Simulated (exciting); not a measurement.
# Zn K-edge absorption of ZnF2, all-electron BSE, part 2 of 3

How far do the exchange and direct terms reshape the Zn K edge of ZnF2?

exciting sodium; X-ray absorption, core-level Bethe-Salpeter equation, exchange and statically screened direct term, Tamm-Dancoff, all-electron LAPW+lo PBEsol.

So far. Step 3 (A richer basis for the empty states): Against the first ground state the total energy moves by -15 meV an atom and the gap by -0.03 eV.

## 4. Screening, kernels and BSE for Zn atom 1

The absorber has 2 F at 2.01 Å and 4 F at 2.05 Å (octahedral, site symmetry mmm).

File input.xml:

```
<input>
  <title>ZnF2</title>
  <structure speciespath="." autormt="false" epslat="1.0e-5">
    <crystal>
      <basevect>8.8907834695 0.0000000000 0.0000000000</basevect>
      <basevect>0.0000000000 8.8907834695 0.0000000000</basevect>
      <basevect>0.0000000000 0.0000000000 5.9220237283</basevect>
    </crystal>
    <species speciesfile="Zn.xml" rmt="2.138">
      <atom coord="0.5000000000 0.5000000000 0.5000000000"/>
      <atom coord="0.0000000000 0.0000000000 0.0000000000"/>
    </species>
    <species speciesfile="F.xml" rmt="1.550">
      <atom coord="0.8024000000 0.1976000000 0.5000000000"/>
      <atom coord="0.6976000000 0.6976000000 0.0000000000"/>
      <atom coord="0.1976000000 0.8024000000 0.5000000000"/>
      <atom coord="0.3024000000 0.3024000000 0.0000000000"/>
    </species>
  </structure>
  <groundstate do="skip" xctype="GGA_PBE_SOL" ngridk="3 3 5" rgkmax="7" gmaxvr="14" nempty="8" swidth="0.001" maxscl="100" epsengy="1e-5"/>
  <xs xstype="BSE" ngridk="3 3 5" ngridq="3 3 5" vkloff="0.097 0.273 0.493" rgkmax="7" nempty="29" gqmax="3" lmaxapwwf="5" lmaxemat="2" broad="0.03050" tevout="true">
    <energywindow intv="349.085 350.702" points="439"/>
    <screening screentype="full" nempty="51"/>
    <BSE xas="true" xasspecies="1" xasatom="1" xasedge="K" bsetype="singlet" nstlxas="1 25"/>
    <qpointset>
      <qpoint>0 0 0</qpoint>
    </qpointset>
    <plan>
      <doonly task="xsgeneigvec"/>
      <doonly task="writepmatxs"/>
      <doonly task="scrgeneigvec"/>
      <doonly task="scrwritepmat"/>
      <doonly task="screen"/>
      <doonly task="scrcoulint"/>
      <doonly task="exccoulint"/>
    </plan>
  </xs>
</input>
```

File input.xml for the last start (plan only):

```
  <plan>
    <doonly task="bse"/>
  </plan>
```

Started as:

```
OMP_NUM_THREADS=1 mpirun -n 2 exciting
OMP_NUM_THREADS=2 exciting
```

Numbers of over 12 decimals in the logs are rounded to 6 here.

The program printed:

```text
| EXCITING SODIUM started for task xsgeneigvec ( 301)                          =
One-shot GS runs for BSE calculations
One-shot GS runs for k+qmt/2 grids
Info(xsgeneigvec): Generating eigenvectors for Q-point      1
Info(xsgeneigvec): Generation of eigenvectors finished
| EXCITING SODIUM started for task writepmatxs ( 320)                          =
Info(writepmatxs): Momentum matrix elements finished
| EXCITING SODIUM started for task scrgeneigvec ( 401)                         =
One-shot GS runs for BSE calculations
One-shot GS runs for k+qmt/2 grids
Info(xsgeneigvec): Generating eigenvectors for Q-point      1
Using screening GS parameters.
Info(xsgeneigvec): Generation of eigenvectors finished
| EXCITING SODIUM started for task scrwritepmat ( 420)                         =
Info(writepmatxs): Momentum matrix elements finished
Info(scrwritepmat): Momentum matrix elements for screening finished
| EXCITING SODIUM started for task screen ( 430)                               =
Info(screenlauncher): Calculating screening for unshifted q-grid.
Info(screenlauncher): Number of q points:       9
Info(screenlauncher): lowest (partially)  unoccupied state:     33
Info(screenlauncher): highest (partially) occupied state  :     32
Info(screenlauncher): number of occupied states considered:   32
Info(screenlauncher): number of unoccupied states considered:   52
Info(screenlauncher): Starting loop over q-points
Info(screenlauncher): Screening for unshifted q-grid finished
Info(screenlauncher): Screening finished
| EXCITING SODIUM started for task scrcoulint ( 440)                           =
Info(scrcoulintlauncher): Setting up screened Coulomb interaction matrix W.
Info(scrcoulintlauncher): Using momentum transfer vectors from list :   1 to  1
Info(scrcoulintlauncher): Calculating screened Coulomb interaction matrix W
Info(scrcoulintlauncher): Momentum transfer list index: iqmt=  1
Info(scrcoulintlauncher): Momentum transfer: vqmtl=   0.000   0.000   0.000
Info(scrcoulintlauncher): Calculating RR block of W
Info(scrcoulint): Inspecting occupations...
Info(setranges_modxs): Number of non-reduced k-points:       45
Info(setranges_modxs): Number of states considered:       62
Info(setranges_modxs): Number of (partially) occupied states:       12
Info(setranges_modxs): Highest (partially) occupied states:       32
Info(setranges_modxs): Number of (partially) unoccupied states:       30
Info(setranges_modxs): Lowest (partially) unoccupied states:       33
Info(scrcoulint): Selecting transitions...
Info(select_transitions): Inspecting transitions in the  band interval:
  lowest occupied state:   1
  highest occupied state:   2
  lowest unoccupied state:  33
  highest unoccupied state:  57
  Opening gap with a scissor of:      0.000/H      0.000/eV
Info(select_transitions): Number of participating transitions:    2250
Info(scrcoulint): Size of file SCCLI will be about     0.038557 GB
Info(scrcoulint): Using q-grid
Info(scrcoulint): Number of reduced q-points:      9
Info(scrcoulint): Number of non-reduced q-points:     45
Info(scrcoulint): Calculating W(G1,G2,qr) fourier coefficients
Info(scrcoulint): Calculating W matrix elements
Info(scrcoulintlauncher): Screened coulomb interaction finished for iqmt=   1
| EXCITING SODIUM started for task exccoulint ( 441)                           =
Info(exccoulintlauncher): Setting up exchange interaction matrix V.
Info(exccoulintlauncher): Using momentum transfer vectors from list :   1 to  1
Info(exccoulintlauncher):Calculating exchange interaction matrix V
Info(exccoulintlauncher): Momentum transfer list index: iqmt=  1
Info(exccoulintlauncher): Momentum transfer: vqmtl=   0.000   0.000   0.000
Info(exccoulintlauncher): Calculating RR block of V
Info(exccoulint): Inspecting occupations...
Info(setranges_modxs): Number of non-reduced k-points:       45
Info(setranges_modxs): Number of states considered:       62
Info(setranges_modxs): Number of (partially) occupied states:       12
Info(setranges_modxs): Highest (partially) occupied states:       32
Info(setranges_modxs): Number of (partially) unoccupied states:       30
Info(setranges_modxs): Lowest (partially) unoccupied states:       33
Info(exccoulint): Selecting transitions...
Info(select_transitions): Inspecting transitions in the  band interval:
  lowest occupied state:   1
  highest occupied state:   2
  lowest unoccupied state:  33
  highest unoccupied state:  57
  Opening gap with a scissor of:      0.000/H      0.000/eV
Info(select_transitions): Number of participating transitions:    2250
Info(exccoulint): Size of file EXCLI will be about     0.038557 GB
Info(exccoulint): Generating plane wave matrix elements for momentum transfer iqmt=   1
  Timing (in seconds)	   :    1178.852
Info(exccoulint): Generating V matrix elements
Info(exccoulint): Zeroing Coulomb potential at G+qmt index:  1
Info(exccoulintlauncher): Exchange interaction finished for iqmt=   1
| EXCITING SODIUM started for task bse ( 445)                                  =
Info(bselauncher): Init time:    1.228651
Info(bselauncher): Setting up and diagonalizing BSE Hamiltonian.
Info(bselauncher): Using momentum transfer vectors from list :   1 to  1
Info(bselauncher): Distributing qmt-points over   1 processes.
Info(bselauncher): BSE type: singlet
Info(bselauncher): Momentum transfer list index: iqmt=  1
Info(bselauncher): Momentum transfer: vqmtl=   0.000   0.000   0.000
Info(bse): Inspecting occupations...
Info(setranges_modxs): Number of non-reduced k-points:       45
Info(setranges_modxs): Number of states considered:       62
Info(setranges_modxs): Number of (partially) occupied states:       12
Info(setranges_modxs): Highest (partially) occupied states:       32
Info(setranges_modxs): Number of (partially) unoccupied states:       30
Info(setranges_modxs): Lowest (partially) unoccupied states:       33
Info(select_transitions): Inspecting transitions in the  band interval:
  lowest occupied state:   1
  highest occupied state:   2
  lowest unoccupied state:  33
  highest unoccupied state:  57
  Opening gap with a scissor of:      0.000/H      0.000/eV
Info(select_transitions): Number of participating transitions:    2250
Info(bse): Selecting transitions...
Info(bse):bsegap (eV):  9511.570232
Info(bse): Assembling BSE matrix
  RR/RA blocks of global BSE-Hamiltonian:
  Size of the Hamiltonian:    2250
  Number of k-points:      45
  Distributing matrix to   1 processes
  Local matrix shape   2250 x  2250
Info(bse): max local RAM needed for BSE matrices ~     0.075437 GB
Info(setup_bse_block): Setting up RR part of hamiltonian
Info(setup_bse_block): Singlet spin state
Info(bse): Diagonalizing RR Hamiltonian (TDA)
Info(bse): Invoking Lapack routine ZHEEVR
      2250 eigen solutions found in the interval:
         i1=       1 i2=    2250
Info(bse): Writing excition energies and oscillator strengths to text file.
Info(makespectrum_dist): Making spectrum using formula for coupling with time reversed AR basis.
Info(makespectrum_dist): Using formalism for vanishing momentum transfer.
Info(writederived): Writing quantities derived from the macroscopic dielectric function.
Info(bselauncher): Spectrum finished for iqmt=  1
Info(bselauncher): All done for BSE type singlet
```

Elapsed: 49 min, on 2 MPI ranks of Intel Xeon at 2.50GHz (Skylake/Cascade Lake), shared host.

Wall time by task: xsgeneigvec 45 s, writepmatxs 28 s, scrgeneigvec 45 s, scrwritepmat 15 s, screen 12 min, scrcoulint 14 min, exccoulint 20 min, bse 25 s.

The Zn K spectrum of Zn atom 1 (energy from the Kohn–Sham onset, core level to the lowest empty state found on the meshes used, 9511.09 eV; the ground-state mesh sets it, and the shifted mesh has its lowest transition 0.48 eV above it; Im ε scaled to the maximum of the singlet run; cut below the end of the band set):

```csv
E (eV),isotropic,ε ⊥ c,ε ∥ c
-4.5,0.02,0.03,0.02
-4.0,0.03,0.03,0.03
-3.5,0.03,0.03,0.03
-3.0,0.04,0.04,0.03
-2.5,0.04,0.04,0.04
-2.0,0.05,0.05,0.04
-1.5,0.06,0.06,0.05
-1.0,0.07,0.08,0.07
-0.5,0.09,0.10,0.08
0.0,0.13,0.14,0.11
0.5,0.17,0.18,0.14
1.0,0.23,0.24,0.20
1.5,0.30,0.32,0.26
2.0,0.40,0.45,0.32
2.5,0.54,0.61,0.39
3.0,0.70,0.81,0.47
3.5,0.87,1.03,0.55
4.0,0.96,1.11,0.64
4.5,0.96,1.01,0.87
5.0,1.00,0.89,1.21
5.5,0.93,0.81,1.18
6.0,0.81,0.71,1.00
6.5,0.78,0.69,0.96
7.0,0.82,0.73,0.98
7.5,0.82,0.74,1.00
8.0,0.76,0.68,0.92
8.5,0.68,0.61,0.81
9.0,0.61,0.55,0.73
9.5,0.56,0.48,0.70
10.0,0.49,0.43,0.61
10.5,0.43,0.40,0.48
11.0,0.39,0.38,0.40
11.5,0.37,0.38,0.36
12.0,0.35,0.36,0.33
12.5,0.33,0.34,0.30
13.0,0.34,0.36,0.29
13.5,0.33,0.37,0.25
14.0,0.28,0.32,0.21
14.5,0.25,0.28,0.19
15.0,0.24,0.26,0.19
15.5,0.25,0.27,0.21
16.0,0.27,0.29,0.25
16.5,0.30,0.30,0.29
17.0,0.29,0.29,0.29
17.5,0.26,0.27,0.25
18.0,0.24,0.24,0.22
18.5,0.22,0.24,0.19
19.0,0.21,0.23,0.17
19.5,0.20,0.22,0.17
20.0,0.18,0.19,0.17
20.5,0.17,0.17,0.18
21.0,0.17,0.16,0.18
21.5,0.17,0.17,0.18
22.0,0.17,0.17,0.17
22.5,0.16,0.16,0.15
```

Maxima (height): 5.0 eV (1.00), 7.3 eV (0.83) and 16.7 eV (0.30).

The Hamiltonian has 2250 rows. The lowest groups of eigenvalues and the brightest ones, on the scale above (the program counts from the shifted mesh's onset, 0.48 eV higher). Core spinors bring spin-forbidden partners, so dark means forbidden by spin or by symmetry, and the shifted mesh splits states that symmetry would keep together:

```
energy (eV)  states within 10 meV  relative strength
     -1.585                     2               dark
     -0.368                     2             0.0065
     -0.254                     2             0.0049
      0.208                     2              0.022
      0.265                     2             0.0063
      0.552                     2              0.041
      2.143                     2              0.051
      3.525                     2               0.28
      3.769                     2               0.22
      3.810                     2               0.24
      3.911                     2               0.48
      4.515                     2               0.35
      5.161                     2               1.00
      5.523                     4               0.21
```

## 5. Independent particles

Changes to input.xml since step 4:

```diff
@@ -23,3 +23,3 @@
     <screening screentype="full" nempty="51"/>
-    <BSE xas="true" xasspecies="1" xasatom="1" xasedge="K" bsetype="singlet" nstlxas="1 25"/>
+    <BSE xas="true" xasspecies="1" xasatom="1" xasedge="K" bsetype="IP" nstlxas="1 25"/>
     <qpointset>
@@ -28,9 +28,3 @@
     <plan>
-      <doonly task="xsgeneigvec"/>
-      <doonly task="writepmatxs"/>
-      <doonly task="scrgeneigvec"/>
-      <doonly task="scrwritepmat"/>
-      <doonly task="screen"/>
-      <doonly task="scrcoulint"/>
-      <doonly task="exccoulint"/>
+      <doonly task="bse"/>
     </plan>
```

Started as:

```
OMP_NUM_THREADS=2 exciting
```

The program printed:

```text
| EXCITING SODIUM started for task bse ( 445)                                  =
Info(bselauncher): Init time:    1.223632
Info(bselauncher): Setting up and diagonalizing BSE Hamiltonian.
Info(bselauncher): Using momentum transfer vectors from list :   1 to  1
Info(bselauncher): Distributing qmt-points over   1 processes.
Info(bselauncher): BSE type: IP
Info(bselauncher): Momentum transfer list index: iqmt=  1
Info(bselauncher): Momentum transfer: vqmtl=   0.000   0.000   0.000
Info(bse): Inspecting occupations...
Info(setranges_modxs): Number of non-reduced k-points:       45
[...]
highest unoccupied state:  57
  Opening gap with a scissor of:      0.000/H      0.000/eV
Info(select_transitions): Number of participating transitions:    2250
Info(bse): Selecting transitions...
Info(bse):bsegap (eV):  9511.570232
Info(bse): IP requested, nothing much to do
Info(bse): Writing excition energies and oscillator strengths to text file.
Info(makespectrum_dist): Making spectrum using formula for coupling with time reversed AR basis.
Info(makespectrum_dist): Using formalism for vanishing momentum transfer.
Info(writederived): Writing quantities derived from the macroscopic dielectric function.
Info(bselauncher): Spectrum finished for iqmt=  1
Info(bselauncher): All done for BSE type IP
```

It took 3 s on 2 threads.

Maxima (height): 11.6 eV (0.95) and 18.3 eV (0.44). Against the singlet run the r.m.s. difference is 80 %. Moving the earlier curve by +5.9 eV leaves 19 %. The highest maximum lies at 11.6 eV (0.95), against 5.0 eV (1.00).

## 6. Exchange alone

Changes to input.xml since step 5:

```diff
@@ -23,3 +23,3 @@
     <screening screentype="full" nempty="51"/>
-    <BSE xas="true" xasspecies="1" xasatom="1" xasedge="K" bsetype="IP" nstlxas="1 25"/>
+    <BSE xas="true" xasspecies="1" xasatom="1" xasedge="K" bsetype="RPA" nstlxas="1 25"/>
     <qpointset>
```

Started as:

```
OMP_NUM_THREADS=2 exciting
```

The program printed:

```text
| EXCITING SODIUM started for task bse ( 445)                                  =
Info(bselauncher): Init time:    1.238617
Info(bselauncher): Setting up and diagonalizing BSE Hamiltonian.
Info(bselauncher): Using momentum transfer vectors from list :   1 to  1
Info(bselauncher): Distributing qmt-points over   1 processes.
Info(bselauncher): BSE type: RPA
Info(bselauncher): Momentum transfer list index: iqmt=  1
Info(bselauncher): Momentum transfer: vqmtl=   0.000   0.000   0.000
Info(bse): Inspecting occupations...
Info(setranges_modxs): Number of non-reduced k-points:       45
[...]
Info(setup_bse_block): Setting up RR part of hamiltonian
Info(setup_bse_block): Using RPA approximation
Info(bse): Diagonalizing RR Hamiltonian (TDA)
Info(bse): Invoking Lapack routine ZHEEVR
      2250 eigen solutions found in the interval:
         i1=       1 i2=    2250
Info(bse): Writing excition energies and oscillator strengths to text file.
Info(makespectrum_dist): Making spectrum using formula for coupling with time reversed AR basis.
Info(makespectrum_dist): Using formalism for vanishing momentum transfer.
Info(writederived): Writing quantities derived from the macroscopic dielectric function.
Info(bselauncher): Spectrum finished for iqmt=  1
Info(bselauncher): All done for BSE type RPA
```

It took 27 s on 2 threads.

Maxima (height): 11.6 eV (0.95) and 18.3 eV (0.44). The spectrum is that of the independent-particle run within 1 %.

## 7. Direct term alone

Changes to input.xml since step 6:

```diff
@@ -23,3 +23,3 @@
     <screening screentype="full" nempty="51"/>
-    <BSE xas="true" xasspecies="1" xasatom="1" xasedge="K" bsetype="RPA" nstlxas="1 25"/>
+    <BSE xas="true" xasspecies="1" xasatom="1" xasedge="K" bsetype="triplet" nstlxas="1 25"/>
     <qpointset>
```

Started as:

```
OMP_NUM_THREADS=2 exciting
```

The program printed:

```text
| EXCITING SODIUM started for task bse ( 445)                                  =
Info(bselauncher): Init time:    1.225302
Info(bselauncher): Setting up and diagonalizing BSE Hamiltonian.
Info(bselauncher): Using momentum transfer vectors from list :   1 to  1
Info(bselauncher): Distributing qmt-points over   1 processes.
Info(bselauncher): BSE type: triplet
Info(bselauncher): Momentum transfer list index: iqmt=  1
Info(bselauncher): Momentum transfer: vqmtl=   0.000   0.000   0.000
Info(bse): Inspecting occupations...
[...]
Info(setup_bse_block): Setting up RR part of hamiltonian
Info(setup_bse_block): Triplet spin state
Info(bse): Diagonalizing RR Hamiltonian (TDA)
Info(bse): Invoking Lapack routine ZHEEVR
      2250 eigen solutions found in the interval:
         i1=       1 i2=    2250
Info(bse): Writing excition energies and oscillator strengths to text file.
Info(makespectrum_dist): Making spectrum using formula for coupling with time reversed AR basis.
Info(makespectrum_dist): Using formalism for vanishing momentum transfer.
Info(writederived): Writing quantities derived from the macroscopic dielectric function.
Info(bselauncher): Spectrum finished for iqmt=  1
Info(bselauncher): All done for BSE type triplet
```

Elapsed: 27 s, on 2 threads.

Maxima (height): 5.0 eV (1.00), 7.3 eV (0.83) and 16.7 eV (0.30). The spectrum is that of the singlet run within 1 %.

## 8. Broadening

Changed against the first singlet run: half width (eV) from 0.83 to 0.21.

Changes to input.xml since step 7:

```diff
@@ -20,6 +20,6 @@
   <groundstate do="skip" xctype="GGA_PBE_SOL" ngridk="3 3 5" rgkmax="7" gmaxvr="14" nempty="8" swidth="0.001" maxscl="100" epsengy="1e-5"/>
-  <xs xstype="BSE" ngridk="3 3 5" ngridq="3 3 5" vkloff="0.097 0.273 0.493" rgkmax="7" nempty="29" gqmax="3" lmaxapwwf="5" lmaxemat="2" broad="0.03050" tevout="true">
-    <energywindow intv="349.085 350.702" points="439"/>
+  <xs xstype="BSE" ngridk="3 3 5" ngridq="3 3 5" vkloff="0.097 0.273 0.493" rgkmax="7" nempty="29" gqmax="3" lmaxapwwf="5" lmaxemat="2" broad="0.00772" tevout="true">
+    <energywindow intv="349.085 350.702" points="628"/>
     <screening screentype="full" nempty="51"/>
-    <BSE xas="true" xasspecies="1" xasatom="1" xasedge="K" bsetype="triplet" nstlxas="1 25"/>
+    <BSE xas="true" xasspecies="1" xasatom="1" xasedge="K" bsetype="singlet" nstlxas="1 25"/>
     <qpointset>
```

Started as:

```
OMP_NUM_THREADS=2 exciting
```

The program printed:

```text
| EXCITING SODIUM started for task bse ( 445)                                  =
Info(bselauncher): Init time:    1.262037
Info(bselauncher): Setting up and diagonalizing BSE Hamiltonian.
Info(bselauncher): Using momentum transfer vectors from list :   1 to  1
Info(bselauncher): Distributing qmt-points over   1 processes.
Info(bselauncher): BSE type: singlet
Info(bselauncher): Momentum transfer list index: iqmt=  1
Info(bselauncher): Momentum transfer: vqmtl=   0.000   0.000   0.000
Info(bse): Inspecting occupations...
[...]
Info(setup_bse_block): Setting up RR part of hamiltonian
Info(setup_bse_block): Singlet spin state
Info(bse): Diagonalizing RR Hamiltonian (TDA)
Info(bse): Invoking Lapack routine ZHEEVR
      2250 eigen solutions found in the interval:
         i1=       1 i2=    2250
Info(bse): Writing excition energies and oscillator strengths to text file.
Info(makespectrum_dist): Making spectrum using formula for coupling with time reversed AR basis.
Info(makespectrum_dist): Using formalism for vanishing momentum transfer.
Info(writederived): Writing quantities derived from the macroscopic dielectric function.
Info(bselauncher): Spectrum finished for iqmt=  1
Info(bselauncher): All done for BSE type singlet
```

Wall time 26 s (2 threads).

The spectrum differs from the singlet run by 29 % r.m.s. The highest maximum lies at 5.2 eV (1.92), against 5.0 eV (1.00). Only the width of each line changes; the area stays. A table step wider than the lines misses their tops.

```csv
E (eV),first run,this run
-4.0,0.03,0.01
-3.0,0.04,0.01
-2.0,0.05,0.01
-1.0,0.07,0.02
0.0,0.13,0.06
1.0,0.23,0.16
2.0,0.40,0.33
3.0,0.70,0.70
4.0,0.96,1.27
5.0,1.00,1.39
6.0,0.81,0.58
7.0,0.82,0.94
8.0,0.76,0.84
9.0,0.61,0.62
10.0,0.49,0.46
11.0,0.39,0.35
12.0,0.35,0.36
13.0,0.34,0.42
14.0,0.28,0.23
15.0,0.24,0.19
16.0,0.27,0.30
17.0,0.29,0.37
18.0,0.24,0.21
19.0,0.21,0.20
20.0,0.18,0.17
21.0,0.17,0.14
22.0,0.17,0.22
```

[end of part 2 of 3]

[Banner, clock and machine lines of the logs are left out without a mark of their own.]

[Logs are printed without paths, hosts, clocks, repeated set-up lines and the standing remarks that a program may print on its own settings, such as how far it seeks lower states.]

[Hosts, paths, dates, database ids (printed as entryN), source tags and the programs' standing remarks are cut or masked in the printed files.]
